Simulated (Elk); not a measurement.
# CaF2 (Fluorite): optical spectrum from first principles

Aim: the dielectric function of CaF2 (Fluorite), and the optical constants that follow from it.

Main program and level: Elk 11.2.3 (patched build); DFT, PBE, all-electron APW+lo, Dirac cores, scalar-relativistic bands, independent-particle optical response without local fields.

## (1) Set-up

The structure is cubic, space group Fm-3m (No. 225). Conventional cell: a = 5.462 Å, b = 5.462 Å, c = 5.462 Å, α = 90.00°, β = 90.00°, γ = 90.00°. Ca has 8 F at 2.37 Å nearest. Nearest to F lie 4 Ca at 2.37 Å. Farther neighbours and most contacts between anions are not listed.

## (2) Ground state

First the ground state: is it a metal or has it a gap?

This step: DFT, PBE, all-electron APW+lo, Dirac cores, scalar-relativistic bands, ground state (Elk 11.2.3 (patched build)).

elk.in reads:

```
tasks
  0
  120

xctype
  20

nempty
  10

lorbcnd
  .true.

rgkmax
  7.0

swidth
  0.0018375

maxscl
  100

epsengy
  1e-05

sppath
  './'

avec
  0.000000000000 5.160842046353 5.160842046353
  5.160842046353 0.000000000000 5.160842046353
  5.160842046353 5.160842046353 0.000000000000

atoms
  2
  'Ca.in'
  1
  0.000000000000 0.000000000000 0.000000000000   0.000 0.000 0.000
  'F.in'
  2
  0.750000000000 0.750000000000 0.750000000000   0.000 0.000 0.000
  0.250000000000 0.250000000000 0.250000000000   0.000 0.000 0.000

ngridk
  10 10 10
```

Launch:

```console
$ OMP_NUM_THREADS=4 elk
```

Numbers of over 12 decimals in the logs are rounded to 6 here.

What it wrote:

```text
┌─────────────────────────┐
│ Elk code version 11.2.3 │
└─────────────────────────┘

All units are atomic (Hartree, Bohr, etc.)

┌─────────────────────────────────────────────────┐
│ Ground-state run starting from atomic densities │
└─────────────────────────────────────────────────┘

Lattice vectors :
   0.000000000       5.160842046       5.160842046
   5.160842046       0.000000000       5.160842046
   5.160842046       5.160842046       0.000000000

Reciprocal lattice vectors :
 -0.6087364475      0.6087364475      0.6087364475
  0.6087364475     -0.6087364475      0.6087364475
  0.6087364475      0.6087364475     -0.6087364475

Unit cell volume      :    274.9107339
Brillouin zone volume :   0.9022936643

Muffin-tin inner radius fraction :   0.1000000000E-01

Nuclei treated as point charges

Species : 1 (Ca)
 parameters loaded from : Ca.in
 name : calcium
 nuclear charge    :   -20.00000000
 electronic charge :    20.00000000
 atomic mass :    73057.72475
 muffin-tin radius :    2.400000000
 number of radial points in muffin-tin :    993
 inner part over the whole radius :   0.9970789793E-02
 number on inner part of muffin-tin    :    698
 approximate nuclear radius :   0.6614485811E-04
 number of mesh points to nuclear radius :    321
 atomic positions (lattice), magnetic fields (Cartesian) :
  1 :   0.00000000  0.00000000  0.00000000    0.00000000  0.00000000  0.00000000

Species : 2 (F)
 parameters loaded from : F.in
 name : fluorine
 nuclear charge    :   -9.000000000
 electronic charge :    9.000000000
 atomic mass :    34631.97045
 muffin-tin radius :    2.000000000
 number of radial points in muffin-tin :    593
 inner part over the whole radius :   0.9949055222E-02
 number on inner part of muffin-tin    :    410
 approximate nuclear radius :   0.5278478738E-04
 number of mesh points to nuclear radius :    175
 atomic positions (lattice), magnetic fields (Cartesian) :
  1 :  -0.25000000 -0.25000000 -0.25000000    0.00000000  0.00000000  0.00000000
  2 :   0.25000000  0.25000000  0.25000000    0.00000000  0.00000000  0.00000000

Total number of atoms per unit cell :    3
Total muffin-tin volume :    124.9264791
 ratio of muffin-tin to unit cell volume :   0.4544256141

Spin treatment :
 spin-unpolarised

Number of Bravais lattice symmetries :   48
Number of crystal symmetries         :   48
Crystal has inversion symmetry
Real symmetric eigensolver will be used

k-point grid :     10    10    10
k-point offset :    0.000000000       0.000000000       0.000000000
k-point set is reduced with full crystal symmetry group
Total number of k-points :       47

Muffin-tin radius times maximum |G+k| :    7.000000000
 using average radius
Maximum |G+k| for APW functions       :    3.281250000
Maximum (1/2)|G+k|²                   :    5.383300781
Maximum |G| for potential and density :    12.00000000
Constant for pseudocharge density :    7
 order of it for each species :   14  14
 order of it for pair densities of each species (exact exchange by exxq0 0: 14) :   12   8
Radial integration step length :    1

G-vector grid sizes :     28    28    28
Number of G-vectors :     7991

Maximum angular momentum used for
 APW functions            :    8
 outer part of muffin-tin :    6
 inner part of muffin-tin :    2

Total nuclear charge    :   -38.00000000
Total core charge       :    14.00000000
Total valence charge    :    24.00000000
Total excess charge     :    0.000000000
Total electronic charge :    38.00000000

Effective Wigner radius, rₛ :    1.199793479

Number of empty states         :     30
Total number of valence states :     43
Total number of core states    :     14

Conduction state local-orbitals added automatically
Third-order local-orbitals added for an l without core states : F
Total number of local-orbitals :    171

Exchange-correlation functional :     20     0     0
 Perdew-Burke-Ernzerhof, Phys. Rev. Lett. 77, 3865 (1996)
 gradient requirement :    1
 generalised gradient approximation (GGA)

Smearing type :    3
 Fermi-Dirac
Smearing width :   0.1837500000E-02
Effective electronic temperature (K) :    580.2366081

Mixing type :    3
 Broyden mixing, J. Phys. A: Math. Gen. 17, L317 (1984)

Kohn-Sham potential initialised from atomic data

┌──────────────────────────────┐
│ Self-consistent loop started │
└──────────────────────────────┘

┌─────────────────┐
│ Loop number : 1 │
└─────────────────┘

Energies :
 Fermi                       :    -0.158594
 sum of occupied eigenvalues :     -501.81797970014
 electron kinetic            :      888.62085573336
 core electron kinetic       :      790.09044212402
 Coulomb                     :     -1711.7074090282
 Coulomb potential           :     -1308.6002129597
 nuclear-nuclear             :     -161.34106998079
 electron-nuclear            :     -1797.9324534336
 Hartree                     :      247.56611438616
 Madelung                    :     -1057.4073025484
 xc potential                :     -81.838622473836
 exchange                    :     -56.085254161334
 correlation                 :     -1.442304
 electron entropic           :    -0.44010098963934E-11
 total energy                :     -880.61411131349

Density of states at Fermi energy :   0.5438119826E-07
 (states/Hartree/unit cell)

Estimated indirect band gap :   0.3195283944
 from k-point 31 to k-point 1
Estimated direct band gap   :   0.3265860119
 at k-point 1

Charges :
 core                        :    14.00000000
 valence                     :    24.00000000
 interstitial                :    1.453087188
 muffin-tins (core leakage)
  species : 1 (Ca)
   atom 1                    :    18.09611323     ( -0.1988361582E-06)
  species : 2 (F)
   atom 1                    :    9.225399792     ( -0.2954243472E-06)
   atom 2                    :    9.225399792     ( -0.2954243472E-06)
 total in muffin-tins        :    36.54691281
 total calculated charge     :    37.99999551
 total charge                :    38.00000000
 error                       :   0.4491058185E-05

┌─────────────────┐
│ Loop number : 2 │
└─────────────────┘

Energies :
 Fermi                       :    -0.155883
 sum of occupied eigenvalues :     -501.74967280217
 electron kinetic            :      888.35152057114
 core electron kinetic       :      790.01068112795
 Coulomb                     :     -1711.6429943388
 Coulomb potential           :     -1308.5954615188
 nuclear-nuclear             :     -161.34106998079
 electron-nuclear            :     -1797.8076882075
 Hartree                     :      247.50576384956
 Madelung                    :     -1057.3452635794
 xc potential                :     -81.505731854506
 exchange                    :     -56.075057225643
 correlation                 :     -1.442259
 electron entropic           :    -0.43976915828472E-11
 total energy                :     -880.80879029254

Density of states at Fermi energy :   0.5437950679E-07
 (states/Hartree/unit cell)

Estimated indirect band gap :   0.3180457615
 from k-point 31 to k-point 1
Estimated direct band gap   :   0.3251593383
 at k-point 1

Charges :
 core                        :    14.00000000
 valence                     :    24.00000000
 interstitial                :    1.458497965
 muffin-tins (core leakage)
  species : 1 (Ca)
   atom 1                    :    18.09870286     ( -0.1988387588E-06)
  species : 2 (F)
   atom 1                    :    9.221399590     ( -0.2954242238E-06)
   atom 2                    :    9.221399590     ( -0.2954242238E-06)
 total in muffin-tins        :    36.54150203
 total calculated charge     :    37.99999587
 total charge                :    38.00000000
 error                       :   0.4125474717E-05

RMS change in Kohn-Sham potential (target) :    1.108724032     (  0.1000000000E-05)
Absolute change in total energy (target)   :   0.1946789791     (  0.1000000000E-04)

[... 13 loops left out ...]

┌──────────────────┐
│ Loop number : 16 │
└──────────────────┘

Energies :
 Fermi                       :     0.18076419195013E-01
 sum of occupied eigenvalues :     -496.45490688594
 electron kinetic            :      885.55453820126
 core electron kinetic       :      789.88880292229
 Coulomb                     :     -1708.8897545112
 Coulomb potential           :     -1308.2339689560
 nuclear-nuclear             :     -161.34106998079
 electron-nuclear            :     -1792.5889641903
 Hartree                     :      245.04027965988
 Madelung                    :     -1054.7727700332
 xc potential                :     -73.775476131196
 exchange                    :     -55.663471030406
 correlation                 :     -1.441059
 electron entropic           :    -0.42561671443202E-11
 total energy                :     -880.43974668413

Density of states at Fermi energy :   0.5438369904E-07
 (states/Hartree/unit cell)

Estimated indirect band gap :   0.2697393722
 from k-point 31 to k-point 1
Estimated direct band gap   :   0.2790836230
 at k-point 1

Charges :
 core                        :    14.00000000
 valence                     :    24.00000000
 interstitial                :    1.679863747
 muffin-tins (core leakage)
  species : 1 (Ca)
   atom 1                    :    18.20594083     ( -0.1987638214E-06)
  species : 2 (F)
   atom 1                    :    9.057097710     ( -0.2954228058E-06)
   atom 2                    :    9.057097710     ( -0.2954228058E-06)
 total in muffin-tins        :    36.32013625
 total calculated charge     :    38.00000464
 total charge                :    38.00000000
 error                       :   0.4635183544E-05

RMS change in Kohn-Sham potential (target) :   0.2540347456E-07 (  0.1000000000E-05)
Absolute change in total energy (target)   :   0.3756886372E-05 (  0.1000000000E-04)

Convergence targets achieved

┌──────────────────┐
│ Loop number : 17 │
└──────────────────┘

Energies :
 Fermi                       :     0.18076432121423E-01
 sum of occupied eigenvalues :     -496.45490639008
 electron kinetic            :      885.55453845580
 core electron kinetic       :      789.88880301072
 Coulomb                     :     -1708.8897543663
 Coulomb potential           :     -1308.2339688697
 nuclear-nuclear             :     -161.34106998079
 electron-nuclear            :     -1792.5889639579
 Hartree                     :      245.04027957239
 Madelung                    :     -1054.7727699315
 xc potential                :     -73.775475976211
 exchange                    :     -55.663471025854
 correlation                 :     -1.441059
 electron entropic           :    -0.42561669302708E-11
 total energy                :     -880.43974627951

Density of states at Fermi energy :   0.5438369804E-07
 (states/Hartree/unit cell)

Estimated indirect band gap :   0.2697393595
 from k-point 31 to k-point 1
Estimated direct band gap   :   0.2790836102
 at k-point 1

Charges :
 core                        :    14.00000000
 valence                     :    24.00000000
 interstitial                :    1.679863736
 muffin-tins (core leakage)
  species : 1 (Ca)
   atom 1                    :    18.20594083     ( -0.1987643685E-06)
  species : 2 (F)
   atom 1                    :    9.057097716     ( -0.2954228613E-06)
   atom 2                    :    9.057097716     ( -0.2954228613E-06)
 total in muffin-tins        :    36.32013626
 total calculated charge     :    38.00000464
 total charge                :    38.00000000
 error                       :   0.4635177923E-05

┌──────────────────────────────┐
│ Self-consistent loop stopped │
└──────────────────────────────┘

Wrote STATE.OUT
```

Elapsed: 12 s, on 4 threads of Arm Neoverse V1, shared host; peak memory 0.1 GiB; 38 s of CPU time.

Read-outs, printed or worked out from the files:

```
total energy           : -880.4 Ha
Fermi energy           : 0.4919 eV
DOS at the Fermi level : 2.00e-9 states/eV/cell
gap on the k-mesh      : 7.340 eV
direct gap on the mesh : 7.594 eV
```

There is a gap, 7.34 eV on this mesh (points off the mesh can give less), so no carriers' term is needed.

## (3) Independent particles

With the density converged, the vertical transitions are summed over the zone.

This step: DFT, PBE, all-electron APW+lo, Dirac cores, scalar-relativistic bands, independent-particle optical response without local fields (Elk 11.2.3 (patched build)).

Changes to elk.in since step 2:

```diff
@@ -1,4 +1,6 @@
 tasks
-  0
-  120
+  121
+
+optcomp
+  1 1
 
@@ -17,9 +19,7 @@
 swidth
-  0.0018375
+  0.0055124
 
-maxscl
-  100
-
-epsengy
-  1e-05
+wplot
+  400 100 0
+  0.0 0.51449
```

Launch:

```console
$ OMP_NUM_THREADS=4 elk
```

What it wrote:

```text
┌─────────────────────────────────┐
│ Elk code version 11.2.3 started │
└─────────────────────────────────┘

Info(readinput): the functional depends on the density's gradient
 muffin-tin radial points multiplied by    2.00000
 (not where nrmtscf is given)

┌────────────────────┐
│ Current task : 121 │
└────────────────────┘

Info(dielectric):
 dielectric tensor written to EPSILON_ij.OUT
 optical conductivity written to SIGMA_ij.OUT
 for components
  i = 1, j = 1

┌──────────────────┐
│ Elk code stopped │
└──────────────────┘
```

The job ended after 1.6 s (4 threads; peak memory 0.03 GiB).

Read-outs, printed or worked out from the files:

```
electronic dielectric constant ε∞, mean over x, y and z (by symmetry where fewer were run) : 2.224
main peak of Im epsilon, first axis                                                        : 10.66 eV
```

Values under the direct gap are tails of Lorentzian lines. The Im ε, E ∥ x by photon energy; read off at these points:

```csv
photon energy (eV),"Im ε, E ∥ x"
0.00,0
0.50,0.00106
1.00,0.00214
1.50,0.00328
2.00,0.00450
2.50,0.00585
3.00,0.00738
3.50,0.00915
4.00,0.0113
4.50,0.0139
5.00,0.0171
5.50,0.0215
6.00,0.0277
6.50,0.0372
7.00,0.0553
7.50,0.124
8.00,0.397
8.50,0.664
9.00,0.712
9.50,0.866
10.00,2.72
10.50,4.22
10.68,4.72
11.00,4.19
11.50,2.65
12.00,2.27
12.50,2.21
13.00,1.52
13.50,1.02
```

Re ε, E ∥ x against photon energy:

photon energy (eV), Re ε, E ∥ x and a bar:
```
      0.0       2.22 ##############
      0.5       2.23 ##############
      1.0       2.23 ##############
      1.5       2.24 ##############
      2.0       2.25 ##############
      2.5       2.27 ##############
      3.0       2.29 ##############
      3.5       2.32 ##############
      4.0       2.35 ##############
      4.5       2.40 ###############
      5.0       2.45 ###############
      5.5       2.51 ###############
      6.0       2.59 ################
      6.5       2.70 #################
      7.0       2.85 #################
      7.5       3.09 ###################
      8.0       3.18 ####################
      8.5       3.39 #####################
      9.0       3.63 ######################
      9.5       4.08 #########################
     10.0       4.85 ##############################
     10.5       3.63 ######################
     11.0       1.17 #######
     11.5       0.55 ###
     12.0       0.68 ####
     12.5       0.44 ##
     13.0       0.11 
     13.5       0.05
```

Reflectivity at normal incidence, E ∥ x against photon energy; read off at these points:

photon energy (eV), reflectivity at normal incidence, E ∥ x (%) and a bar from the least value:
```
     0.00        3.9 
     0.25        3.9 
     0.50        3.9 
     0.75        3.9 
     1.00        3.9 
     1.25        3.9 
     1.50        4.0 
     1.75        4.0 
     2.00        4.0 
     2.25        4.0 
     2.50        4.1 
     2.75        4.1 
     3.00        4.2 
     3.25        4.2 #
     3.50        4.3 #
     3.75        4.4 #
     4.00        4.4 #
     4.25        4.5 #
     4.50        4.6 #
     4.75        4.7 #
     5.00        4.8 #
     5.25        5.0 ##
     5.50        5.1 ##
     5.75        5.3 ##
     6.00        5.5 ##
     6.25        5.7 ###
     6.50        5.9 ###
     6.75        6.2 ####
     7.00        6.5 ####
     7.25        7.0 #####
     7.50        7.6 ######
     7.75        8.2 #######
     8.00        8.1 #######
     8.25        8.8 ########
     8.50        9.3 ########
     8.75        9.3 ########
     9.00       10.2 ##########
     9.25       10.9 ###########
     9.50       12.0 ############
     9.75       14.7 #################
    10.00       18.0 ######################
    10.25       18.2 ######################
    10.50       21.0 ##########################
    10.75       22.9 #############################
    11.00       23.4 ##############################
    11.25       21.8 ############################
    11.50       18.4 ######################
    11.75       16.5 ###################
    12.00       15.4 ##################
    12.25       16.2 ###################
    12.50       16.8 ####################
    12.75       19.7 ########################
    13.00       16.6 ####################
    13.25       17.2 #####################
    13.50       15.9 ###################
    13.75       13.2 ##############
```

Refractive index n and extinction k against photon energy:

```csv
photon energy (eV),n,k
0.0,1.49,0
0.5,1.49,3.5e-4
1.0,1.49,7.2e-4
1.5,1.50,0.00110
2.0,1.50,0.00150
2.5,1.51,0.00194
3.0,1.51,0.00244
3.5,1.52,0.00300
4.0,1.53,0.00367
4.5,1.55,0.00447
5.0,1.56,0.00548
5.5,1.58,0.00679
6.0,1.61,0.00860
6.5,1.64,0.0113
7.0,1.69,0.0164
7.5,1.76,0.0352
8.0,1.79,0.111
8.5,1.85,0.179
9.0,1.91,0.186
9.5,2.03,0.213
10.0,2.28,0.595
10.5,2.15,0.985
11.0,1.66,1.26
11.5,1.28,1.04
12.0,1.23,0.918
12.5,1.16,0.954
13.0,0.904,0.843
13.5,0.732,0.694
```

Values under the direct gap are tails of Lorentzian lines. The loss function −Im 1/ε at q → 0, E ∥ x by energy loss; read off at these points:

```csv
energy loss (eV),"loss function −Im 1/ε at q → 0, E ∥ x"
0.0,0
0.5,2.1e-4
1.0,4.3e-4
1.5,6.5e-4
2.0,8.9e-4
2.5,0.00114
3.0,0.00140
3.5,0.00170
4.0,0.00203
4.5,0.00241
5.0,0.00286
5.5,0.00341
6.0,0.00412
6.5,0.00511
7.0,0.00682
7.5,0.0130
8.0,0.0386
8.5,0.0556
9.0,0.0521
9.5,0.0498
10.0,0.0878
10.5,0.136
11.0,0.221
11.5,0.362
12.0,0.405
12.5,0.435
13.0,0.653
13.5,0.982
```

At chosen wavelengths:

```csv
wavelength (nm),n,k,R (%),1/α
1550,1.49,0.001,3.9,216 µm
800,1.50,0.001,4.0,56 µm
532,1.50,0.002,4.1,24 µm
405,1.52,0.003,4.2,13 µm
365,1.52,0.003,4.3,10 µm
248,1.56,0.005,4.8,3.6 µm
193,1.64,0.011,5.8,1.4 µm
```

Below the direct gap, k and the depth come from the tails of the Lorentzian lines, not from transitions.

## (4) Summary of results

```yaml
electronic_dielectric_constant_eps_infinity_mean_over_x_y_and_z_by_symmetry_where_fewer_were_run_independent_particles: 2.22
main_peak_of_im_epsilon_first_axis: 10.7 eV
```

**Reading.** At this level (PBE, independent particles) CaF2 has ε∞ = 2.22 and n = 1.49 at 1550 nm, and Im ε peaks at 10.7 eV. On the mesh the gap is 7.34 eV and the least direct gap 7.59 eV, so on this mesh the band edges lie at different points. Excitons and phonon-assisted transitions are missing, and so are local fields; PBE gaps are as a rule too small, which pulls the onset down and ε∞ up. The sum runs over mesh points, so small or evenly spaced maxima can still be ripples of the mesh.

[Machine, clock and banner lines and Python warnings are left out of the logs.]

[Logs are printed without paths, hosts, clocks, repeated set-up lines and the standing remarks that a program may print on its own settings, such as how far it seeks lower states.]

[Hosts, paths, dates, database ids (printed as entryN), source tags and the programs' standing remarks are cut or masked in the printed files.]
